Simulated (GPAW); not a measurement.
# Magnetic state of Gd2BiO2 from several starts, part 2 of 2

Does Gd2BiO2 prefer parallel or opposed moments, or none?

GPAW 26.7.0; PBE with U = 6 eV on Gd f; plane waves with GPAW's PAW setups, scalar-relativistic.

So far. Step 2 (Start 1: ferro ++): After 13 cycles the largest moment stands at 6.92 μB.

## 3. Order 2, typed as antiferro q=(0,0,1/2) +-+-

Another pattern of signs weighs the neighbour shells otherwise.

The cell is doubled to 10 atoms to hold this order. Its mesh is chosen so that both cells sample the same points.

order2.py reads:

```python
import json
import numpy as np
from ase import Atoms
from ase.parallel import paropen, parprint
from gpaw import GPAW

atoms = Atoms(['Gd', 'Gd', 'Gd', 'Gd', 'Bi', 'Bi', 'O', 'O', 'O', 'O'],
    cell=[[-1.95599604, 1.95599604, 6.81515531],
         [1.95599604, -1.95599604, 6.81515531],
         [3.91199208, 3.91199208, -13.63031062]],
    scaled_positions=[[0.66636983, 0.66636983, 0.0],
         [0.66636983, 0.66636983, 0.5],
         [0.33363017, 0.33363017, 0.0],
         [0.33363017, 0.33363017, 0.5],
         [0.0, 0.0, 0.0],
         [0.0, 0.0, 0.5],
         [0.75, 0.25, 0.25],
         [0.75, 0.25, 0.75],
         [0.25, 0.75, 0.25],
         [0.25, 0.75, 0.75]],
    pbc=True,
    magmoms=[7.0, -7.0, 7.0, -7.0, 0.0, 0.0, 0.0, 0.0, 0.0, 0.0])
atoms.calc = GPAW(mode={'name': 'pw', 'ecut': 700},
    xc='PBE',
    kpts={'size': (8, 8, 4), 'gamma': True},
    occupations={'name': 'fermi-dirac', 'width': 0.05},
    convergence={'density': 1e-05, 'energy': 1e-05},
    maxiter=200,
    setups={'Gd': ':f,6.0'},
    symmetry={'tolerance': 1e-4},
    txt='order2.txt')
e = atoms.get_potential_energy(force_consistent=True)
res = {'free_energy': e, 'energy_sigma0': atoms.get_potential_energy(), 'fermi_energy': atoms.calc.get_fermi_level()}
res['moments'] = atoms.get_magnetic_moments().tolist()
res['total'] = atoms.get_magnetic_moment()
parprint('site moments (muB):', np.round(res['moments'], 3))
parprint(f"total moment: {res['total']:.3f} muB")
parprint(f'free energy: {e:.6f} eV')
atoms.calc.write('order2.gpw')
with paropen('results.json', 'w') as f:
    json.dump(res, f)
```

On the command line:

```bash
$ OMP_NUM_THREADS=1 mpirun -n 4 gpaw python order2.py > order2.log
```

Output:

```text
UserWarning: The angles between your unit-cell vectors are 149.2, 149.2 and 44.2 degrees.  Results may be wrong!  Please Niggli-reduce your unit-cell so that the angles are closer to 90 degrees:

  from ase.build import niggli_reduce
  niggli_reduce(atoms)

UserWarning: The angles between your unit-cell vectors are 149.2, 149.2 and 44.2 degrees.  Results may be wrong!  Please Niggli-reduce your unit-cell so that the angles are closer to 90 degrees:

  from ase.build import niggli_reduce
  niggli_reduce(atoms)

UserWarning: The angles between your unit-cell vectors are 149.2, 149.2 and 44.2 degrees.  Results may be wrong!  Please Niggli-reduce your unit-cell so that the angles are closer to 90 degrees:

  from ase.build import niggli_reduce
  niggli_reduce(atoms)

UserWarning: The angles between your unit-cell vectors are 149.2, 149.2 and 44.2 degrees.  Results may be wrong!  Please Niggli-reduce your unit-cell so that the angles are closer to 90 degrees:

  from ase.build import niggli_reduce
  niggli_reduce(atoms)

--- order2.txt ---
Input parameters:
  mode=PW(ecut=700),
  convergence={'density': 1e-05, 'energy': 1e-05},
  kpts=MonkhorstPack(size=(8, 8, 4), gamma=True),
  maxiter=200,
  occupations=Occupations(name='fermi-dirac', width=0.05),
  setups={'Gd': ':f,6.0'},
  symmetry=Symmetry(tolerance=0.0001),
  xc=XC(name='PBE')

Diagonalizing LCAO Hamiltonian
Converting LCAO to pw mode

       Gd

       Gd
            OGd

       Bi

             Gd
                  O

             Bi

Atoms  # Å, Bohr magnetons
|   | symbol |         x |         y |         z |    initial magnetic moments |
|---|--------|-----------|-----------|-----------|-----------------------------|
| 0 |     Gd |  0.000000 | -0.000000 |  9.082828 | ( 0.0000,  0.0000,  7.0000) |
| 1 |     Gd |  1.955996 |  1.955996 |  2.267672 | ( 0.0000,  0.0000, -7.0000) |
| 2 |     Gd | -0.000000 |  0.000000 |  4.547483 | ( 0.0000,  0.0000,  7.0000) |
| 3 |     Gd |  1.955996 |  1.955996 | -2.267672 | ( 0.0000,  0.0000, -7.0000) |
| 4 |     Bi |  0.000000 |  0.000000 |  0.000000 | ( 0.0000,  0.0000,  0.0000) |
| 5 |     Bi |  1.955996 |  1.955996 | -6.815155 | ( 0.0000,  0.0000,  0.0000) |
| 6 |      O |  0.000000 |  1.955996 |  3.407578 | ( 0.0000,  0.0000,  0.0000) |
| 7 |      O |  1.955996 |  3.911992 | -3.407578 | ( 0.0000,  0.0000,  0.0000) |
| 8 |      O |  1.955996 |  0.000000 |  3.407578 | ( 0.0000,  0.0000,  0.0000) |
| 9 |      O |  3.911992 |  1.955996 | -3.407578 | ( 0.0000,  0.0000,  0.0000) |

Number of symmetries: 4

BZ-sampling:
  Number of BZ points: 256
  Number of IBZ points: 78

  Monkhorst-Pack size: [8, 8, 4]
  Monkhorst-Pack shift: [0.0625, 0.0625, 0.125]

Plane wave coefficients: 8812
Cutoff: 700.0 eV

Spin-components: 2 (collinear spins)
Bands:           80
Projectors:      64
Spin-degeneracy: 1
Datatype:        complex128

Parallelization:
  kpt:    4
  domain: 1
  band:   1

Density:
  Valence electrons: 126.0
  Components: 2
  Grid points: [45 45 90]
  Charge: 0.0  # |e|

Potential:
  Grid points: [45 45 90]

[... setups left out ...]
Reference energy: -2404666.470811  # eV

convergence criteria:
- Maximum integral of absolute [dens]ity change: 1e-05 electrons / valence electron
- Maximum [total energy] change in last 3 cyles: 1e-05 eV / valence electron
- Maximum integral of absolute [eigenst]ate change: 4e-08 eV^2 / valence electron
maximum number of iterations: 200

SCF iterations
|iter     |      energy | eigst |  dens |  magmom |
|---------|-------------|-------|-------|---------|
|iter:   1|       0s | -138.853080 | +1.32 |       |  +0.0000|
|iter:   2|     124s | -129.607601 | +0.20 | -0.94 |  -0.0000|
|iter:   3|     249s | -114.196477 | +0.97 | -1.02 |  +0.0000|
|iter:   4|     376s | -112.073222 | +0.07 | -1.23 |  +0.0000|
|iter:   5|     504s | -110.770762 | -0.04 | -1.35 |  +0.0000|
|iter:   6|     632s | -110.847981 | -0.99 | -1.75 |  +0.0000|
|iter:   7|     759s | -110.846317 | -1.84 | -2.00 |  +0.0000|
|iter:   8|     887s | -110.845317 | -2.53 | -2.48 |  +0.0000|
|iter:   9|    1013s | -110.845393c| -3.21 | -3.10 |  -0.0000|
|iter:  10|    1140s | -110.845475c| -3.91 | -3.55 |  -0.0000|
|iter:  11|    1267s | -110.845493c| -4.52 | -3.99 |  -0.0000|
|iter:  12|    1394s | -110.845495c| -5.23 | -4.57 |  -0.0000|
|iter:  13|    1521s | -110.845496c| -5.77 | -4.86 |  -0.0000|
|iter:  14|    1648s | -110.845496c| -6.35 | -5.18c|  -0.0000|
```

Run time: 31 min. Hardware: 4 MPI ranks of Arm Neoverse V1, shared host; peak memory 5.1 GiB.

The run was cut off at its time limit.

The skewed cell forces a large grid; a reduced cell would run far faster.

## 4. Start 3: no spin polarisation

A run without seeds gives the energy of the state without moments.

nospin.py reads:

```python
import json
import numpy as np
from ase import Atoms
from ase.parallel import paropen, parprint
from gpaw import GPAW

atoms = Atoms(['Gd', 'Gd', 'Bi', 'O', 'O'],
    cell=[[-1.95599604, 1.95599604, 6.81515531],
         [1.95599604, -1.95599604, 6.81515531],
         [1.95599604, 1.95599604, -6.81515531]],
    scaled_positions=[[0.66636983, 0.66636983, 0.0],
         [0.33363017, 0.33363017, 0.0],
         [0.0, 0.0, 0.0],
         [0.75, 0.25, 0.5],
         [0.25, 0.75, 0.5]],
    pbc=True)
atoms.calc = GPAW(mode={'name': 'pw', 'ecut': 700},
    xc='PBE',
    kpts={'size': (8, 8, 8), 'gamma': True},
    occupations={'name': 'fermi-dirac', 'width': 0.05},
    convergence={'density': 1e-05, 'energy': 1e-05},
    maxiter=200,
    setups={'Gd': ':f,6.0'},
    symmetry={'tolerance': 1e-4},
    txt='nospin.txt')
e = atoms.get_potential_energy(force_consistent=True)
res = {'free_energy': e, 'energy_sigma0': atoms.get_potential_energy(), 'fermi_energy': atoms.calc.get_fermi_level()}
parprint(f'free energy: {e:.6f} eV')
atoms.calc.write('nospin.gpw')
with paropen('results.json', 'w') as f:
    json.dump(res, f)
```

On the command line:

```bash
$ OMP_NUM_THREADS=1 mpirun -n 4 gpaw python nospin.py > nospin.log
```

Output:

```text
UserWarning: The angles between your unit-cell vectors are 149.2, 149.2 and 44.2 degrees.  Results may be wrong!  Please Niggli-reduce your unit-cell so that the angles are closer to 90 degrees:

  from ase.build import niggli_reduce
  niggli_reduce(atoms)

[...]
|        ... |               |           |
|         22 |         5.810 |     2.000 |
|         23 |         5.906 |     2.000 |
|         24 |         5.906 |     2.000 |
|         25 |         5.919 |     2.000 |
[...]
|         35 |        10.595 |     0.000 |
|         36 |        10.595 |     0.000 |
|         37 |        10.752 |     0.000 |
|        ... |               |           |
|         41 |        12.770 |     0.000 |

No gap
No difference between direct/indirect transitions

[key lines of the parts left out:]
Free energy:     -31.741574
Converged in 19 steps
dipole moment: (-29.244003, -29.244003, 48.953474)  # |e|*Ang
Fermi level: 7.711
```

It took 3.9 min on 4 MPI ranks; peak memory 2 GiB.

Numbers from this step:

```
final state : non-magnetic (no spin polarisation)
```

It lies 11841 meV a seeded atom over the first start.

## 5. Ranking

These are free energies at a smearing of 0.05 eV, so its entropy term is in the differences. They are divided by the number of seeded atoms, so that cells of unlike size compare. Wavevectors q in the names are fractions of the reciprocal vectors of the first run's cell.

Orders:

```csv
start,final state,typed order kept,energy over the lowest (meV a seeded atom),largest site moment (μB),net moment (μB a primitive cell),mesh matched,CPU time (s)
ferro ++,ferromagnetic,yes,0,6.923,14.02,yes,1439
no spin polarisation,non-magnetic,-,11841,0,0,yes,938.3
```

## 6. Outcome

| Quantity | Value |
| --- | --- |
| lower run | with moments |
| largest site moment | 6.92 μB |
| next state | non-magnetic, 11841 meV a seeded atom higher |
| run without spin seeds, over the lowest | 11841 meV a seeded atom |

No opposed order could be compared. The parallel start holds moments up to 6.92 μB. 1 start gave no converged result and is missing from the ranking; where cut off, the energy had nearly settled, -2.5 meV a seeded atom from the lowest, so the ranking at the top is open. Under a U a spinless open shell is left with part-filled orbitals, which the U penalises, so its energy is no clean measure of what the moments gain. No antiferromagnetic order was obtained, so the session says nothing on how the moments order. The f shell is half filled, so the spin-only picture is fair.

[Logs and program files are shortened in this print: banners, set-up blocks, solver, clock and traceback lines can be left out without a mark of their own.]

[Logs are printed without paths, hosts, clocks, repeated set-up lines and the standing remarks that a program may print on its own settings, such as how far it seeks lower states.]

[Hosts, paths, dates, database ids (printed as entryN), source tags and the programs' standing remarks are cut or masked in the printed files.]

[Where a cell is said to come from a database of computed structures, the database is the Materials Project.]
